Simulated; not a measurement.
**Charge state −2 of Re_W in Na2WO4 (Fd-3m)**

Aim: the structure, spin and electronic states of Re_W in Na2WO4 (Fd-3m) with charge −2. The model is a cell of 56 host atoms with 1 W taken out and 1 Re put in.

Method: plane-wave PAW DFT, PBEsol; relaxation and single points of a defect supercell at fixed charge in a uniform background.

## Step 1: Starting point

The cell holds 56 atoms: 16 Na, 7 W, 1 Re and 32 O. Its edges and angles: a = 9.109 Å, b = 9.109 Å, c = 9.109 Å, α = 90.0°, β = 90.0°, γ = 90.0°. It derives from Na2WO4 (space group Fd-3m). Nearest the centre at fractional (0.500, 0.500, 0.500): Re24 at 0.00 Å, O53 at 1.79 Å, O42 at 1.79 Å, O47 at 1.79 Å, O52 at 1.79 Å, O25 at 3.75 Å, O31 at 3.75 Å, O26 at 3.75 Å. The cell carries charge −2.

The host's dielectric constants go in as inputs: 2.87 for the electrons alone, 6.09 with the ions, computed on the host (DFPT, PBEsol).

The cell's shortest repeat is 9.1 Å.

The total moment is held at 3 μB.

## Step 2: Relaxation, PBEsol

Each atom starts 0.05 Å or so off its site in a random direction: a symmetric start keeps its symmetry, and would miss off-centre moves and Jahn–Teller distortions. Forces are taken at the zone centre alone. The cell holds 2 electrons more than the neutral one, with a uniform background that keeps it neutral on the whole. The moment is locked at 3 μB to get this spin state; other moments, where tried, are runs of their own.

File qm2_M3.relax/input.yaml:

```yaml
crystal:
  lattice:
    - [9.10910608, 0.0, 0.0]
    - [0.0, 9.10910608, 0.0]
    - [0.0, 0.0, 9.10910608]
  atoms:
    - { symbol: Na, position: [0.125, 0.375, 0.375] }
    - { symbol: Na, position: [0.125, 0.875, 0.875] }
    - { symbol: Na, position: [0.625, 0.375, 0.875] }
    - { symbol: Na, position: [0.625, 0.875, 0.375] }
    - { symbol: Na, position: [0.375, 0.125, 0.375] }
    - { symbol: Na, position: [0.375, 0.625, 0.875] }
    - { symbol: Na, position: [0.875, 0.125, 0.875] }
    - { symbol: Na, position: [0.875, 0.625, 0.375] }
    - { symbol: Na, position: [0.375, 0.375, 0.125] }
    - { symbol: Na, position: [0.375, 0.875, 0.625] }
    - { symbol: Na, position: [0.875, 0.375, 0.625] }
    - { symbol: Na, position: [0.875, 0.875, 0.125] }
    - { symbol: Na, position: [0.125, 0.125, 0.125] }
    - { symbol: Na, position: [0.125, 0.625, 0.625] }
    - { symbol: Na, position: [0.625, 0.125, 0.625] }
    - { symbol: Na, position: [0.625, 0.625, 0.125] }
    - { symbol: W, position: [0.25, 0.25, 0.75] }
    - { symbol: W, position: [0.25, 0.75, 0.25] }
    - { symbol: W, position: [0.75, 0.25, 0.25] }
    - { symbol: W, position: [0.75, 0.75, 0.75] }
    - { symbol: W, position: [0.0, 0.0, 0.5] }
    - { symbol: W, position: [0.0, 0.5, 0.0] }
    - { symbol: W, position: [0.5, 0.0, 0.0] }
    - { symbol: Re, position: [0.5, 0.5, 0.5], spin: 3.0 }
    - { symbol: O, position: [0.36328797, 0.13671203, 0.63671203] }
    - { symbol: O, position: [0.36328797, 0.63671203, 0.13671203] }
    - { symbol: O, position: [0.86328797, 0.13671203, 0.13671203] }
    - { symbol: O, position: [0.86328797, 0.63671203, 0.63671203] }
    - { symbol: O, position: [0.13671203, 0.36328797, 0.63671203] }
    - { symbol: O, position: [0.13671203, 0.86328797, 0.13671203] }
    - { symbol: O, position: [0.63671203, 0.36328797, 0.13671203] }
    - { symbol: O, position: [0.63671203, 0.86328797, 0.63671203] }
    - { symbol: O, position: [0.13671203, 0.13671203, 0.86328797] }
    - { symbol: O, position: [0.13671203, 0.63671203, 0.36328797] }
    - { symbol: O, position: [0.63671203, 0.13671203, 0.36328797] }
    - { symbol: O, position: [0.63671203, 0.63671203, 0.86328797] }
    - { symbol: O, position: [0.36328797, 0.36328797, 0.86328797] }
    - { symbol: O, position: [0.36328797, 0.86328797, 0.36328797] }
    - { symbol: O, position: [0.86328797, 0.36328797, 0.36328797] }
    - { symbol: O, position: [0.86328797, 0.86328797, 0.86328797] }
    - { symbol: O, position: [0.38671203, 0.11328797, 0.11328797] }
    - { symbol: O, position: [0.38671203, 0.61328797, 0.61328797] }
    - { symbol: O, position: [0.88671203, 0.11328797, 0.61328797] }
    - { symbol: O, position: [0.88671203, 0.61328797, 0.11328797] }
    - { symbol: O, position: [0.11328797, 0.38671203, 0.11328797] }
    - { symbol: O, position: [0.11328797, 0.88671203, 0.61328797] }
    - { symbol: O, position: [0.61328797, 0.38671203, 0.61328797] }
    - { symbol: O, position: [0.61328797, 0.88671203, 0.11328797] }
    - { symbol: O, position: [0.11328797, 0.11328797, 0.38671203] }
    - { symbol: O, position: [0.11328797, 0.61328797, 0.88671203] }
    - { symbol: O, position: [0.61328797, 0.11328797, 0.88671203] }
    - { symbol: O, position: [0.61328797, 0.61328797, 0.38671203] }
    - { symbol: O, position: [0.38671203, 0.38671203, 0.38671203] }
    - { symbol: O, position: [0.38671203, 0.88671203, 0.88671203] }
    - { symbol: O, position: [0.88671203, 0.38671203, 0.88671203] }
    - { symbol: O, position: [0.88671203, 0.88671203, 0.38671203] }
  host:
    repeats: [1, 1, 1]
    atoms:
      - { symbol: Na, position: [0.125, 0.375, 0.375] }
      - { symbol: Na, position: [0.125, 0.875, 0.875] }
      # ... 54 more atoms of the perfect host
total_charge: -2
basis:
  ecutwfc: 420
  xc_grid: 2
hamiltonian:
  xc: pbesol
kpoints:
  mp_grid: { grid: [1, 1, 1] }
magnetization:
  spin_polarized: true
  initial_magnetization: 3
  spin_locking: { lock_magnetization: hard }
scf:
  occupations: { method: fixed }
  max_iter: 60
output:
  forces: true
  charged_corrections:
    epsilon: 2.87
    static_epsilon: 6.09
    defect_position: [0.5, 0.5, 0.5]
relax:
  f_tol: 0.02
  max_steps: 80
  random_displacement: { amplitude: 0.05, seed: 3846 }
checkpoint:
  write: "../qm2_M3.relax.run"
  compress: false
  write_wavefunctions: true
  write_every: 100000
```

The run is started by

```console
> dft run input.yaml --threads 4 --pin off --max-ram 6594MiB --backend cpu --events-out ev --progress --plain --runs-dir out
```

Numbers of over 12 decimals in the logs are rounded to 6 here.

Log:

```text
[... repeated set-up lines and file paths are left out, and long positions are rounded to six places ...]
Engine: dft, aarch64-unknown-linux-gnu
Pseudopotentials: kind: paw
Pseudopotential: Na, paw, valence charge 9, recommended cutoff 420 eV (normal), Na.paw
Pseudopotential: W, paw, valence charge 14, recommended cutoff 420 eV (normal), W.paw
Pseudopotential: Re, paw, valence charge 15, recommended cutoff 420 eV (normal), Re.paw
Pseudopotential: O, paw, valence charge 6, recommended cutoff 420 eV (normal), O.paw
Functional definition: PBEsol
  exchange = pbesol_x
  correlation = pbesol_c
Crystal: 56 atoms, lattice volume = 755.835 Å³
Basis set: ecut = 420 eV, 14771 PW (Γ), exchange–correlation on 128×128×128 points (8 copies of the dense FFT grid, shifted against one another)
Bands: 283, of which v1, the nominal top of the filled ones, is band 226 counted from 1 (225 counted from 0)
Symmetry: 1 space group operations
k-points: 1
Non-local potential: Na, projectors of the file, l = 0: 3, l = 1: 2, l = 2: 1
Non-local potential: W, projectors of the file, l = 0: 3, l = 1: 2, l = 2: 2, l = 3: 1
Non-local potential: Re, projectors of the file, l = 0: 3, l = 1: 2, l = 2: 2, l = 3: 1
Non-local potential: O, projectors of the file, l = 0: 2, l = 1: 2, l = 2: 1
PAW form: soft (Blöchl's): semilocal exchange-correlation on the pseudo side does not see the compensation charge
PAW frozen core: Na, regenerated for the run's functional, and the local potential with it (the file was generated under x = pbe(κ = 0.804, μ = 0.219515), c = pbe(β = 0.066725))
PAW frozen core: W, regenerated for the run's functional, and the local potential with it (the file was generated under x = pbe(κ = 0.804, μ = 0.219515), c = pbe(β = 0.066725))
PAW frozen core: Re, regenerated for the run's functional, and the local potential with it (the file was generated under x = pbe(κ = 0.804, μ = 0.219515), c = pbe(β = 0.066725))
PAW frozen core: O, regenerated for the run's functional, and the local potential with it (the file was generated under x = pbe(κ = 0.804, μ = 0.219515), c = pbe(β = 0.066725))
PAW one-centre angular grid: Na, 110 points (default); XC on 64 Gauss nodes
PAW one-centre angular grid: W, 590 points (default); XC on 64 Gauss nodes
PAW one-centre angular grid: Re, 590 points (default); XC on 64 Gauss nodes
PAW one-centre angular grid: O, 110 points (default); XC on 64 Gauss nodes
Initial density: superposition of atomic densities (chi_scale 0.1, normalization cell, long waves kept (reshape's long-wave potential 0.38 eV rms))
Starting moments: Σ|m| = 3 μB on 1 of 56 sites
Initial wavefunctions: pseudopotential atomic-orbital guess
Functional: x = pbesol(κ = 0.804, μ = 0.123457), c = pbesol(β = 0.046)
SCF iter   1: F=—  HF=-124160.071511 eV  |F-HF|=—  |Δ(HF+E_count)|=         —  Δρ=5.39e-2 (↑5.33e-2 ↓5.39e-2)  dr2=1.73e2  dr2_m=1.35e0  M=3.000 μB ∫|m|=3.042 μB  β_m=0.30  ethr=3.10e-3  ⟨swp⟩=5.0  Hψ=1556  notcnv=0  defer=107
preconditioner: auto → Resta (q_TF=auto, 2.503 Å⁻¹)  ε∞=3.8  [insulator: Δε(μ)=0.093 eV  Ē_g=12.983 eV  n_scr=202 (ndim 8)  ℏωp=21.7 eV  f_vac=0.000  ε∞_Penn≈3.8]
spin=Collinear: Resta preconditioning applied to the charge; magnetization (m = ρ↑ − ρ↓) channel mixes plain (no charge-response kernel on spin).
SCF iter   2: F=—  HF=-124126.641584 eV  |F-HF|=—  |Δ(HF+E_count)|=    3.34e1  Δρ=3.21e-2 (↑3.21e-2 ↓3.20e-2)  dr2=5.13e1  dr2_m=1.05e0  M=3.000 μB ∫|m|=3.054 μB  β_m=0.45  ethr=3.10e-3  ⟨swp⟩=3.0  Hψ=980  notcnv=0  defer=109
SCF iter   3: F=—  HF=-124112.417638 eV  |F-HF|=—  |Δ(HF+E_count)|=    1.42e1  Δρ=1.24e-2 (↑1.08e-2 ↓1.24e-2)  dr2=5.06e0  dr2_m=1.41e-1  M=3.000 μB ∫|m|=3.063 μB  β_m=0.55  ethr=3.10e-3  ⟨swp⟩=3.5  Hψ=988  notcnv=0  defer=104
SCF iter   4: F=—  HF=-124111.132057 eV  |F-HF|=—  |Δ(HF+E_count)|=    1.29e0  Δρ=2.24e-2 (↑2.24e-2 ↓5.12e-3)  dr2=1.19e1  dr2_m=8.38e-1  M=3.000 μB ∫|m|=3.183 μB  β_m=0.53  ethr=1.12e-3  ⟨swp⟩=3.0  Hψ=708  notcnv=0  defer=106  recentre
SCF iter   5: F=—  HF=-124111.019164 eV  |F-HF|=—  |Δ(HF+E_count)|=   1.13e-1  Δρ=7.30e-3 (↑7.30e-3 ↓3.92e-3)  dr2=2.13e0  dr2_m=5.92e-2  M=3.000 μB ∫|m|=3.096 μB  β_m=0.51  ethr=1.12e-3  ⟨swp⟩=3.0  Hψ=693  notcnv=0  defer=102
SCF iter   6: F=—  HF=-124110.697794 eV  |F-HF|=—  |Δ(HF+E_count)|=   3.21e-1  Δρ=6.19e-3 (↑6.19e-3 ↓1.94e-3)  dr2=8.78e-1  dr2_m=6.18e-2  M=3.000 μB ∫|m|=3.111 μB  β_m=0.55  ethr=4.73e-4  ⟨swp⟩=3.0  Hψ=629  notcnv=0  defer=109
SCF iter   7: F=—  HF=-124110.627414 eV  |F-HF|=—  |Δ(HF+E_count)|=   7.04e-2  Δρ=4.46e-3 (↑4.46e-3 ↓9.99e-4)  dr2=4.87e-1  dr2_m=3.59e-2  M=3.000 μB ∫|m|=3.115 μB  β_m=0.67  ethr=1.95e-4  ⟨swp⟩=2.5  Hψ=653  notcnv=0  defer=106
SCF iter   8: F=—  HF=-124110.575616 eV  |F-HF|=—  |Δ(HF+E_count)|=   5.18e-2  Δρ=1.60e-3 (↑1.60e-3 ↓3.86e-4)  dr2=5.21e-2  dr2_m=5.15e-3  M=3.000 μB ∫|m|=3.097 μB  β_m=0.84  ethr=1.08e-4  ⟨swp⟩=3.0  Hψ=608  notcnv=0  defer=110
SCF iter   9: F=—  HF=-124110.574490 eV  |F-HF|=—  |Δ(HF+E_count)|=   1.13e-3  Δρ=1.40e-3 (↑1.40e-3 ↓3.95e-4)  dr2=4.22e-2  dr2_m=3.15e-3  M=3.000 μB ∫|m|=3.088 μB  β_m=0.72  ethr=1.16e-5  ⟨swp⟩=4.5  Hψ=1160  notcnv=0  defer=111
SCF iter  10: F=—  HF=-124110.571567 eV  |F-HF|=—  |Δ(HF+E_count)|=   2.92e-3  Δρ=3.58e-4 (↑3.58e-4 ↓1.95e-4)  dr2=3.30e-3  dr2_m=1.59e-4  M=3.000 μB ∫|m|=3.093 μB  β_m=0.65  ethr=9.36e-6  ⟨swp⟩=3.5  Hψ=581  notcnv=0  defer=111
SCF iter  11: F=—  HF=-124110.573136 eV  |F-HF|=—  |Δ(HF+E_count)|=   1.57e-3  Δρ=1.51e-4 (↑1.51e-4 ↓6.18e-5)  dr2=6.06e-4  dr2_m=3.29e-5  M=3.000 μB ∫|m|=3.095 μB  β_m=0.59  ethr=7.33e-7  ⟨swp⟩=2.0  Hψ=763  notcnv=0  defer=110
SCF iter  12: F=—  HF=-124110.573094 eV  |F-HF|=—  |Δ(HF+E_count)|=   4.15e-5  Δρ=5.21e-5 (↑5.21e-5 ↓3.56e-5)  dr2=7.60e-5  dr2_m=3.39e-6  M=3.000 μB ∫|m|=3.095 μB  β_m=0.64  ethr=1.34e-7  ⟨swp⟩=2.0  Hψ=603  notcnv=0  defer=110
SCF iter  13: F=—  HF=-124110.573093 eV  |F-HF|=—  |Δ(HF+E_count)|=   1.45e-6  Δρ=3.13e-5 (↑3.13e-5 ↓2.24e-5)  dr2=2.65e-5  dr2_m=1.42e-6  M=3.000 μB ∫|m|=3.095 μB  β_m=0.59  ethr=1.69e-8  ⟨swp⟩=2.0  Hψ=714  notcnv=0  defer=110
SCF iter  14: F=—  HF=-124110.573092 eV  |F-HF|=—  |Δ(HF+E_count)|=   1.05e-6  Δρ=1.69e-5 (↑1.69e-5 ↓8.20e-6)  dr2=6.84e-6  dr2_m=4.41e-7  M=3.000 μB ∫|m|=3.095 μB  β_m=0.55  ethr=2.22e-9  ⟨swp⟩=4.0  Hψ=1445  notcnv=0
SCF iter  15: F=-124110.573092 eV  HF=-124110.573092 eV  |F-HF|=3.04e-8  |Δ(HF+E_count)|=   2.11e-7  Δρ=3.54e-6 (↑3.53e-6 ↓3.54e-6)  dr2=2.94e-7  dr2_m=3.40e-8  M=3.000 μB ∫|m|=3.095 μB  ethr=1.52e-9  ⟨swp⟩=3.0  Hψ=1098  notcnv=0
SCF 1 converged in 15 iterations: F = -124110.573092 eV  dr2 = 2.94e-7
  greatest PAW one-centre occupation: 1.000 electrons in one spin orbital (limit 2), on the W atom at site 19 (counted from 0), in its partial waves of l = 0
relax step   1: F+E_penalty+E_count = -124110.57309171 eV  Δ(F+E_penalty+E_count) = +0.000e0 eV  max|allowed force component| = 5.854e0 eV/Å  Δτ_max = 0.0000 Å  (15 SCF iters, dr2 threshold 1.00e-5 eV, accepted)
[... the SCF cycles and remarks between the steps are left out from here to the last step ...]
relax step   2: F+E_penalty+E_count = -124112.06346129 eV  Δ(F+E_penalty+E_count) = -1.490e0 eV  max|allowed force component| = 1.396e0 eV/Å  Δτ_max = 0.0785 Å  (7 SCF iters, dr2 threshold 1.00e-4 eV, accepted)
relax step   3: F+E_penalty+E_count = -124112.24373389 eV  Δ(F+E_penalty+E_count) = -1.803e-1 eV  max|allowed force component| = 7.654e-2 eV/Å  Δτ_max = 0.0850 Å  (7 SCF iters, dr2 threshold 1.00e-4 eV, accepted)
SCF iter   1: F=—  HF=-124112.247143 eV  |F-HF|=—  |Δ(HF+E_count)|=         —  Δρ=6.16e-4 (↑6.16e-4 ↓5.53e-4)  dr2=6.88e-3  dr2_m=4.43e-4  M=3.000 μB ∫|m|=3.076 μB  β_m=0.30  ethr=2.58e-5  ⟨swp⟩=5.0  Hψ=979  notcnv=0  defer=106
SCF iter   2: F=—  HF=-124112.246206 eV  |F-HF|=—  |Δ(HF+E_count)|=   9.37e-4  Δρ=4.23e-4 (↑4.23e-4 ↓3.94e-4)  dr2=2.93e-3  dr2_m=2.02e-4  M=3.000 μB ∫|m|=3.077 μB  β_m=0.57  ethr=1.53e-6  ⟨swp⟩=1.0  Hψ=606  notcnv=0  defer=102
SCF iter   3: F=—  HF=-124112.245431 eV  |F-HF|=—  |Δ(HF+E_count)|=   7.75e-4  Δρ=1.43e-4 (↑1.43e-4 ↓1.36e-4)  dr2=5.62e-4  dr2_m=1.00e-5  M=3.000 μB ∫|m|=3.077 μB  β_m=0.53  ethr=6.50e-7  ⟨swp⟩=2.0  Hψ=846  notcnv=0  defer=91
SCF iter   4: F=—  HF=-124112.245310 eV  |F-HF|=—  |Δ(HF+E_count)|=   1.21e-4  Δρ=3.03e-5 (↑3.00e-5 ↓3.03e-5)  dr2=2.90e-5  dr2_m=4.91e-7  M=3.000 μB ∫|m|=3.077 μB  β_m=0.56  ethr=1.25e-7  ⟨swp⟩=2.0  Hψ=721  notcnv=0  defer=90
SCF iter   5: F=—  HF=-124112.247236 eV  |F-HF|=—  |Δ(HF+E_count)|=   1.93e-3  Δρ=1.73e-5 (↑1.73e-5 ↓1.47e-5)  dr2=5.79e-6  dr2_m=2.71e-7  M=3.000 μB ∫|m|=3.077 μB  β_m=0.66  ethr=6.42e-9  ⟨swp⟩=2.0  Hψ=813  notcnv=0  defer=90
SCF iter   6: F=—  HF=-124112.247237 eV  |F-HF|=—  |Δ(HF+E_count)|=   1.28e-6  Δρ=7.07e-6 (↑7.01e-6 ↓7.07e-6)  dr2=1.52e-6  dr2_m=1.58e-8  M=3.000 μB ∫|m|=3.077 μB  β_m=0.63  ethr=1.28e-9  ⟨swp⟩=2.0  Hψ=679  notcnv=0  defer=90
SCF iter   7: F=—  HF=-124112.247237 eV  |F-HF|=—  |Δ(HF+E_count)|=   3.44e-8  Δρ=3.49e-6 (↑3.49e-6 ↓3.23e-6)  dr2=3.39e-7  dr2_m=3.33e-9  M=3.000 μB ∫|m|=3.077 μB  β_m=0.61  ethr=3.37e-10  ⟨swp⟩=2.0  Hψ=679  notcnv=0  defer=90
SCF iter   8: F=-124112.247237 eV  HF=-124112.247237 eV  |F-HF|=1.37e-8  |Δ(HF+E_count)|=   1.60e-8  Δρ=9.71e-7 (↑9.71e-7 ↓9.04e-7)  dr2=2.54e-8  dr2_m=5.44e-10  M=3.000 μB ∫|m|=3.077 μB  ethr=2.22e-11  ⟨swp⟩=3.0  Hψ=1362  notcnv=0
SCF 4 converged in 8 iterations: F = -124112.247237 eV  dr2 = 2.54e-8
relax step   4: F+E_penalty+E_count = -124112.24723736 eV  Δ(F+E_penalty+E_count) = -3.503e-3 eV  max|allowed force component| = 1.092e-2 eV/Å  Δτ_max = 0.0130 Å  (8 SCF iters, accepted)
NSCF: frozen V_eff on 1 k-points
the band table was solved once a step of the walk had ended and its energy, with any forces and stress, was formed, with the checks that follow a solve (2298 applications of the Hamiltonian). They found nothing against the state; [...]
SCF converged after 8 iterations
Stability checked in part: among states of this total moment the steps that led to this state did not find it unstable. No probe was made; neither looks for a lower state of another moment (fixed_total_moment; see scf.lower_state_search)
Magnetization: 3.0000 μB (227.0000 up, 224.0000 down)
Absolute magnetization: 3.0848 μB (∫|ρ↑−ρ↓|, with the PAW one-centre terms)
Spin contamination: 0.0038 ħ² per cell (⟨S²⟩ above its minimum at these occupations)
Per-site moments (μB) at R_I (Å): [(0.00473628, 0.950256), (0.00393464, 0.981180), (0.00475079, 0.950719), [... 53 left out ...]
Free energy (F): -124112.247237 eV
Harris-Foulkes:  -124112.247237 eV  (|F-HF|=1.37e-8)
Internal energy: -124112.247237 eV  (E = F + TS)
E sigma→0 (E₀):  -124112.247237 eV
Fermi energy:    9.180656 (↑ 9.180656, ↓ 5.032501) eV
--- Per-component energies (eV) ---
  E_band       = -5815.781344
  E_kinetic    = 11209.857194
  E_local      = -40411.110270  (includes V_loc(G=0)·N_el)
  E_nonlocal   = 3476.189655
  E_hartree    = 14227.936755
  E_xc         = -5202.902508
  E_vxc        = -5757.084867  (∫ρ·V_xc dr)
  E_paw        = -76507.649693  (= ΣΔE_a)
  E_vpaw       = -2789.586186  (= ΣTr[D̂ρ^β])
  E_aug_tail   = 0.079036  (compensation charges beyond the density's cutoff)
  E_ewald      = -30908.437527
  E_core_change = 3.790120  (= ΣΔE_core)
  E_smearing   = -0.000000  (= −TS)
  E_closure    = -0.000000  (closes the sum)
  E_deformation_potential = -28.447518  (in the stress; not in F)
  Σ components = -124112.247237   (vs F -124112.247237, Δ=0.00e0)
--- Forces (eV/Å), atoms counted from 1 ---
  atom   1  Na    -0.00404157    -0.00128138    -0.00075244
  atom   2  Na    -0.00002529     0.00080218    -0.00059803
  [... 21 atoms left out ...]
  atom  24  Re     0.00067129     0.00037828    -0.00043426
  [... 1 atom left out ...]
  atom  26  O     -0.00041184    -0.00093775     0.00117737
  [... 4 atoms left out ...]
  atom  31  O     -0.00060431     0.00082612    -0.00077735
  [... 4 atoms left out ...]
  atom  36  O      0.00039677     0.00113818    -0.00077016
  atom  37  O     -0.00046411    -0.00054715    -0.00025120
  [... 1 atom left out ...]
  atom  39  O     -0.00217818     0.00008805     0.00040089
  [... 2 atoms left out ...]
  atom  42  O     -0.01022849     0.00976743     0.01091723
  [... 4 atoms left out ...]
  atom  47  O      0.00985576    -0.00939177     0.01087074
  [... 4 atoms left out ...]
  atom  52  O      0.00979165     0.01029079    -0.00927429
  atom  53  O     -0.00954168    -0.00983251    -0.00911175
  [... 3 atoms left out ...]
  max |Σ_I F_I| component: 2.70e-5 eV/Å
--- Charged-cell corrections in eV (Makov–Payne, q = -2.000 e, ε = 6.090) ---
  F (periodic)     = -124112.247237  (uncorrected; the corrections below are reported, never added to it)
  E_corr1          = +1.472969  (monopole, q²α_M/2εL)
  F Makov-Payne    = -124110.774268  (F + E_corr1; no measured alignment; for a localised charge, not one spread in a band: unchecked)
  no potential alignment in this run, which stands beside a crystal: run the host's input off dft write-host-input, and read the two finished runs by dft place-levels (neither reads a slab, a wire or a sheet, whose cell leaves a vacuum)
--- Band table (eV) ---
  k-point 0 ↑: bands = ["-73.4388", "-68.6023", "-68.6022", "-68.6020", [... 275 left out ...] "14.3272", "14.3277", "14.3760", "14.4473"]
  k-point 0 ↓: bands = ["-72.7816", "-68.5979", "-68.5978", "-68.5976", [... 275 left out ...] "14.4280", "14.4285", "14.4873", "14.5322"]
--- Relaxed structure (4 steps of the walk, 4 accepted, 0 SCFs on fresh bases) ---
  F+E_penalty+E_count = -124112.24723736 eV   max|allowed force component| = 1.092e-2 eV/Å
  atoms:
    - { symbol: Na, position: [0.130505, 0.377050, 0.376937] }
    - { symbol: Na, position: [0.126169, 0.874248, 0.874268] }
    [... 21 atoms left out ...]
    - { symbol: Re, position: [0.500264, 0.500072, 0.500082] }
    [... 1 atom left out ...]
    - { symbol: O, position: [0.361198, 0.639318, 0.133500] }
    [... 4 atoms left out ...]
    - { symbol: O, position: [0.639446, 0.361033, 0.133601] }
    [... 4 atoms left out ...]
    - { symbol: O, position: [0.639354, 0.639215, 0.866558] }
    - { symbol: O, position: [0.361262, 0.361114, 0.866559] }
    [... 1 atom left out ...]
    - { symbol: O, position: [0.866940, 0.361019, 0.360996] }
    [... 2 atoms left out ...]
    - { symbol: O, position: [0.383231, 0.617234, 0.616989] }
    [... 4 atoms left out ...]
    - { symbol: O, position: [0.617375, 0.383038, 0.617033] }
    [... 4 atoms left out ...]
    - { symbol: O, position: [0.617293, 0.617134, 0.383025] }
    - { symbol: O, position: [0.383257, 0.383080, 0.382965] }
    [... 3 atoms left out ...]
```

The job ended after 36 s (4 threads of Arm Neoverse V2, shared host; peak memory 1.6 GiB; 2.3 min of CPU time).

Relaxation path:

```
step  energy less that of the first step (eV)  largest force component (eV/Å)
   1                                   0.0000                          5.8543
   2                                  -1.4904                          1.3960
   3                                  -1.6706                          0.0765
   4                                  -1.6741                          0.0109
```

The atoms that moved most (Å, from the sites as typed, ahead of the random displacement, the mean shift of all atoms taken out):

```
atom      dx      dy      dz  length
 O53  -0.034  -0.034  -0.035   0.060
 O47   0.035  -0.035   0.033   0.059
 O42  -0.034   0.035   0.033   0.059
 O52   0.034   0.034  -0.034   0.059
 Na6   0.017  -0.017  -0.048   0.054
 Na4  -0.018  -0.047   0.017   0.053
 Na8  -0.047  -0.018   0.017   0.053
 Na1   0.047   0.017   0.017   0.053
```

The largest force component ends at 0.0109 eV/Å, within the tolerance of 0.02 eV/Å. The energy fell by 1.67 eV, counted from the randomly displaced start.

Neighbours of Re24 at the end:

```
atom  distance (Å)
 O47         1.846
 O42         1.847
 O53         1.847
 O52         1.847
 Na1         3.723
 Na6         3.723
 Na5         3.723
 Na3         3.723
 Na8         3.724
Na15         3.724
 Na9         3.724
 Na4         3.724
Na16         3.724
Na14         3.724
Na11         3.724
Na10         3.725
```

[end of part 1 of 2]

[Logs are printed without paths, hosts, clocks, repeated set-up lines and the standing remarks that a program may print on its own settings, such as how far it seeks lower states.]

[Hosts, paths, dates, database ids (printed as entryN), source tags and the programs' standing remarks are cut or masked in the printed files.]

[A defect's name tells the site on which it was built; relaxed atoms can leave that site.]

[For some hosts the program warned that the k-mesh of the response run may be too coarse for force constants and the static dielectric constant; such warnings are not shown here.]
